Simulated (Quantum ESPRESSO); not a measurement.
# ZnCo3C: which magnetic order is lowest, part 2 of 2

Aim: find out which collinear order of ZnCo3C costs least.

Quantum ESPRESSO 7.5; PBE; plane waves with GBRV 1.5 PBE potentials, no spin-orbit coupling.

So far, absolute magnetization (μB): step 2 (start 1: ferro +++) 1.22.

### 3. Run 2, typed as ferri ++−

Contents of pw.in:

```
&CONTROL
  calculation = 'scf'
  prefix = 'pwscf'
  outdir = './tmp'
  pseudo_dir = './pseudo'
  disk_io = 'nowf'
/
&SYSTEM
  ibrav = 0
  celldm(1) = 8
  nat = 5
  ntyp = 4
  ecutwfc = 40
  ecutrho = 280
  nbnd = 49
  occupations = 'smearing'
  smearing = 'fd'
  degauss = 0.00734986
  nspin = 2
  starting_magnetization(1) = 0
  starting_magnetization(2) = 0.1176
  starting_magnetization(3) = -0.1176
  starting_magnetization(4) = 0
/
&ELECTRONS
  conv_thr = 1d-08
  electron_maxstep = 150
  mixing_beta = 0.3
/
ATOMIC_SPECIES
Zn     65.3800 zn_pbe_v1.uspp.F.UPF
Co1    58.9332 co_pbe_v1.2.uspp.F.UPF
Co2    58.9332 co_pbe_v1.2.uspp.F.UPF
C      12.0110 c_pbe_v1.2.uspp.F.UPF
CELL_PARAMETERS alat
   0.8803653774225    0.0000000000000    0.0000000000000
   0.0000000000000    0.8803653774225    0.0000000000000
   0.0000000000000    0.0000000000000    0.8803653774225
ATOMIC_POSITIONS crystal
Zn      0.0000000000    0.0000000000    0.0000000000
Co1     0.0000000000    0.5000000000    0.5000000000
Co1     0.5000000000    0.5000000000    0.0000000000
Co2     0.5000000000    0.0000000000    0.5000000000
C       0.5000000000    0.5000000000    0.5000000000
K_POINTS automatic
8 8 8 0 0 0
```

Started as:

```
OMP_NUM_THREADS=1 mpirun -n 2 pw.x -nk 2 -in pw.in > pw.out
```

Log:

```text
[banner, memory and clock lines left out]
Program PWSCF v.7.5 starts

     Message from routine setup:
     using ibrav=0 with symmetry is DISCOURAGED, use correct ibrav instead

     bravais-lattice index     =            0
     lattice parameter (alat)  =       8.0000  a.u.
     unit-cell volume          =     349.3485 (a.u.)^3
     number of atoms/cell      =            5
     number of atomic types    =            4
     number of electrons       =        75.00
     number of Kohn-Sham states=           49
     kinetic-energy cutoff     =      40.0000  Ry
     charge density cutoff     =     280.0000  Ry
     scf convergence threshold =      1.0E-08
     mixing beta               =       0.3000
     number of iterations used =            8  plain     mixing
     Exchange-correlation= SLA  PW   PBE  PBE
                           (   1   4   3   4   0   0   0)

     celldm(1)=   8.000000  celldm(2)=   0.000000  celldm(3)=   0.000000
     celldm(4)=   0.000000  celldm(5)=   0.000000  celldm(6)=   0.000000

     crystal axes: (cart. coord. in units of alat)
               a(1) = (   0.880365   0.000000   0.000000 )
               a(2) = (   0.000000   0.880365   0.000000 )
               a(3) = (   0.000000   0.000000   0.880365 )

     reciprocal axes: (cart. coord. in units 2 pi/alat)
               b(1) = (  1.135892  0.000000  0.000000 )
               b(2) = (  0.000000  1.135892  0.000000 )
               b(3) = (  0.000000  0.000000  1.135892 )

     PseudoPot. # 1 for Zn read from file:
     zn_pbe_v1.uspp.F.UPF
     Pseudo is Ultrasoft, Zval = 20.0

     PseudoPot. # 2 for Co read from file:
     co_pbe_v1.2.uspp.F.UPF
     Pseudo is Ultrasoft + core correction, Zval = 17.0

     PseudoPot. # 3 for Co read from file:
     co_pbe_v1.2.uspp.F.UPF
     Pseudo is Ultrasoft + core correction, Zval = 17.0

     PseudoPot. # 4 for C  read from file:
     c_pbe_v1.2.uspp.F.UPF
     Pseudo is Ultrasoft + core correction, Zval =  4.0

     atomic species   valence    mass     pseudopotential
     Zn               20.00    65.38000     Zn( 1.00)
     Co1              17.00    58.93320     Co( 1.00)
     Co2              17.00    58.93320     Co( 1.00)
     C                 4.00    12.01100     C ( 1.00)

     Starting magnetic structure
     atomic species   magnetization
     Zn              0.000
     Co1             0.118
     Co2            -0.118
     C               0.000

     16 Sym. Ops., with inversion, found

   Cartesian axes

     site n.     atom                  positions (alat units)
         1        Zn     tau(   1) = (   0.0000000   0.0000000   0.0000000  )
         2        Co1    tau(   2) = (   0.0000000   0.4401827   0.4401827  )
         3        Co1    tau(   3) = (   0.4401827   0.4401827   0.0000000  )
         4        Co2    tau(   4) = (   0.4401827   0.0000000   0.4401827  )
         5        C      tau(   5) = (   0.4401827   0.4401827   0.4401827  )

     number of k points=    75  Fermi-Dirac smearing, width (Ry)=  0.0073
                       cart. coord. in units 2pi/alat
        k(    1) = (   0.0000000   0.0000000   0.0000000), wk =   0.0019531
        k(    2) = (   0.0000000   0.0000000   0.1419865), wk =   0.0078125
        k(    3) = (   0.0000000   0.0000000   0.2839730), wk =   0.0078125
        k(    4) = (   0.0000000   0.0000000   0.4259595), wk =   0.0078125
        k(    5) = (   0.0000000   0.0000000  -0.5679460), wk =   0.0039062
        [... 70 further k-points ...]

     Dense  grid:    27609 G-vectors     FFT dimensions: (  40,  40,  40)

     Smooth grid:    11981 G-vectors     FFT dimensions: (  30,  30,  30)

     Check: negative core charge=   -0.000040
     Generating pointlists ...
     new r_m :   0.2568 (alat units)  2.0543 (a.u.) for type    1
     new r_m :   0.1816 (alat units)  1.4526 (a.u.) for type    2
     new r_m :   0.1816 (alat units)  1.4526 (a.u.) for type    3
     new r_m :   0.1816 (alat units)  1.4526 (a.u.) for type    4

     Initial potential from superposition of free atoms

     starting charge      71.9998, renormalised to      75.0000
     Starting wfcs are   56 randomized atomic wfcs

     Self-consistent Calculation

     iteration #  1     ecut=    40.00 Ry     beta= 0.30
     Davidson diagonalization with overlap
     ethr =  1.00E-02,  avg # of iterations =  2.5

     total energy              =   -1347.46070653 Ry
     estimated scf accuracy    <      55.48595568 Ry

     total magnetization       =     1.31 Bohr mag/cell
     absolute magnetization    =     2.93 Bohr mag/cell

     iteration #  2     ecut=    40.00 Ry     beta= 0.30
     Davidson diagonalization with overlap
     ethr =  1.00E-02,  avg # of iterations =  3.0

     total energy              =   -1366.99779078 Ry
     estimated scf accuracy    <      23.75592780 Ry

     total magnetization       =     0.98 Bohr mag/cell
     absolute magnetization    =     4.28 Bohr mag/cell

     [... further iterations left out ...]

     iteration # 24     ecut=    40.00 Ry     beta= 0.30
     Davidson diagonalization with overlap
     ethr =  3.86E-11,  avg # of iterations =  2.1

     total energy              =   -1368.51019435 Ry
     estimated scf accuracy    <       0.00000001 Ry

     total magnetization       =     0.96 Bohr mag/cell
     absolute magnetization    =     1.22 Bohr mag/cell

     iteration # 25     ecut=    40.00 Ry     beta= 0.30
     Davidson diagonalization with overlap
     ethr =  1.93E-11,  avg # of iterations =  1.1

     Magnetic moment per site  (integrated on atomic sphere of radius R)
     atom   1 (R=0.257)  charge= 18.7187  magn= -0.0218
     atom   2 (R=0.182)  charge= 14.0602  magn=  0.3424
     atom   3 (R=0.182)  charge= 14.0602  magn=  0.3424
     atom   4 (R=0.182)  charge= 14.0602  magn=  0.3421
     atom   5 (R=0.182)  charge=  2.8780  magn= -0.0352

     End of self-consistent calculation

     Number of k-points >= 100: set verbosity='high' to print the bands.

     the Fermi energy is    16.8418 ev

!    total energy              =   -1368.51019436 Ry
     estimated scf accuracy    <          3.2E-09 Ry
     smearing contrib. (-TS)   =      -0.01055304 Ry
     internal energy E=F+TS    =   -1368.49964132 Ry

     The total energy is F=E-TS. E is the sum of the following terms:
     one-electron contribution =    -831.66048160 Ry
     hartree contribution      =     459.90440258 Ry
     xc contribution           =    -143.95288926 Ry
     ewald contribution        =    -852.79067304 Ry

     total magnetization       =     0.96 Bohr mag/cell
     absolute magnetization    =     1.22 Bohr mag/cell

     convergence has been achieved in  25 iterations
```

It took 3.6 min on 2 MPI ranks of Arm Neoverse V1, shared host; peak memory 0.4 GiB; 7.2 min of CPU time.

Spin moment in the atom's sphere by atom:

```csv
atom,spin moment in the atom's sphere (μB)
Zn1,-0.022
Co2,0.342
Co3,0.342
Co4,0.342
C5,-0.035
```

Read from the output:

```yaml
smearing_term_ts: 0.1436 eV
magnetization: 0.962 μB
absolute_magnetization: 1.218 μB
final_state: ferromagnetic
```

The typed signs were not kept.

### 4. Start 3: no spin polarisation

Contents of pw.in:

```
&CONTROL
  calculation = 'scf'
  prefix = 'pwscf'
  outdir = './tmp'
  pseudo_dir = './pseudo'
  disk_io = 'nowf'
/
&SYSTEM
  ibrav = 0
  celldm(1) = 8
  nat = 5
  ntyp = 3
  ecutwfc = 40
  ecutrho = 280
  nbnd = 48
  occupations = 'smearing'
  smearing = 'fd'
  degauss = 0.00734986
/
&ELECTRONS
  conv_thr = 1d-08
  electron_maxstep = 150
  mixing_beta = 0.3
/
ATOMIC_SPECIES
Zn     65.3800 zn_pbe_v1.uspp.F.UPF
Co     58.9332 co_pbe_v1.2.uspp.F.UPF
C      12.0110 c_pbe_v1.2.uspp.F.UPF
CELL_PARAMETERS alat
   0.8803653774225    0.0000000000000    0.0000000000000
   0.0000000000000    0.8803653774225    0.0000000000000
   0.0000000000000    0.0000000000000    0.8803653774225
ATOMIC_POSITIONS crystal
Zn      0.0000000000    0.0000000000    0.0000000000
Co      0.0000000000    0.5000000000    0.5000000000
Co      0.5000000000    0.5000000000    0.0000000000
Co      0.5000000000    0.0000000000    0.5000000000
C       0.5000000000    0.5000000000    0.5000000000
K_POINTS automatic
8 8 8 0 0 0
```

Log:

```text
     [... lines left out ...]
Program PWSCF v.7.5 starts
     [... lines left out ...]
     number of atoms/cell      =            5
     [... lines left out ...]
     number of electrons       =        75.00
     number of Kohn-Sham states=           48
     kinetic-energy cutoff     =      40.0000  Ry
     charge density cutoff     =     280.0000  Ry
     scf convergence threshold =      1.0E-08
     [... lines left out ...]
     48 Sym. Ops., with inversion, found
     [... lines left out ...]
     number of k points=    35  Fermi-Dirac smearing, width (Ry)=  0.0073
     [... lines left out ...]
     iteration # 13     ecut=    40.00 Ry     beta= 0.30
     [... lines left out ...]
     the Fermi energy is    16.7912 ev
!    total energy              =   -1368.50945665 Ry
     estimated scf accuracy    <          2.8E-09 Ry
     smearing contrib. (-TS)   =      -0.01250831 Ry
     [... lines left out ...]
     convergence has been achieved in  13 iterations
```

Elapsed: 31 s, on 2 MPI ranks; peak memory 0.25 GiB; 61 s of CPU time.

Numbers from this step:

```yaml
smearing_term_ts: 0.1702 eV
final_state: non-magnetic (no spin polarisation)
```

### 5. Ranking

An order is kept where moments of 0.15 μB or more survive with the typed signs; meshes match where a doubled cell samples the same k points as the first cell.

Orders:

```
               start    final state  typed order kept  energy over the lowest (meV a seeded atom)  largest site moment (μB)  net moment (μB a cell of the first run)  mesh matched  CPU time (s)
           ferro +++  ferromagnetic               yes                                           0                    0.3425                                   0.9626           yes         187.6
           ferri ++-  ferromagnetic                no                                           0                    0.3424                                   0.9621           yes         434.7
no spin polarisation   non-magnetic                 -                                       3.346                         0                                        0           yes         60.98
```

### 6. What came out

```yaml
lowest_state_found: ferromagnetic (from ferro +++ and ferri ++-)
largest_site_moment: 0.342 μB
state_without_moments: 3.35 meV a seeded atom higher
```

What this shows: At this level spin polarisation gains little. 1 start left the typed signs, so such an energy belongs to the state reached, not the one typed. Only these 3 starts were compared; other wavevectors, canted and longer-period orders were not. Energies are free energies at an electronic temperature of 1160 K, which lowers moments and differences where the moments are itinerant.

[Logs and program files are shortened in this print: banners, set-up blocks, solver, clock and traceback lines can be left out without a mark of their own.]

[Logs are printed without paths, hosts, clocks, repeated set-up lines and the standing remarks that a program may print on its own settings, such as how far it seeks lower states.]

[Hosts, paths, dates, database ids (printed as entryN), source tags and the programs' standing remarks are cut or masked in the printed files.]

[Where a cell is said to come from a database of computed structures, the database is the Materials Project.]
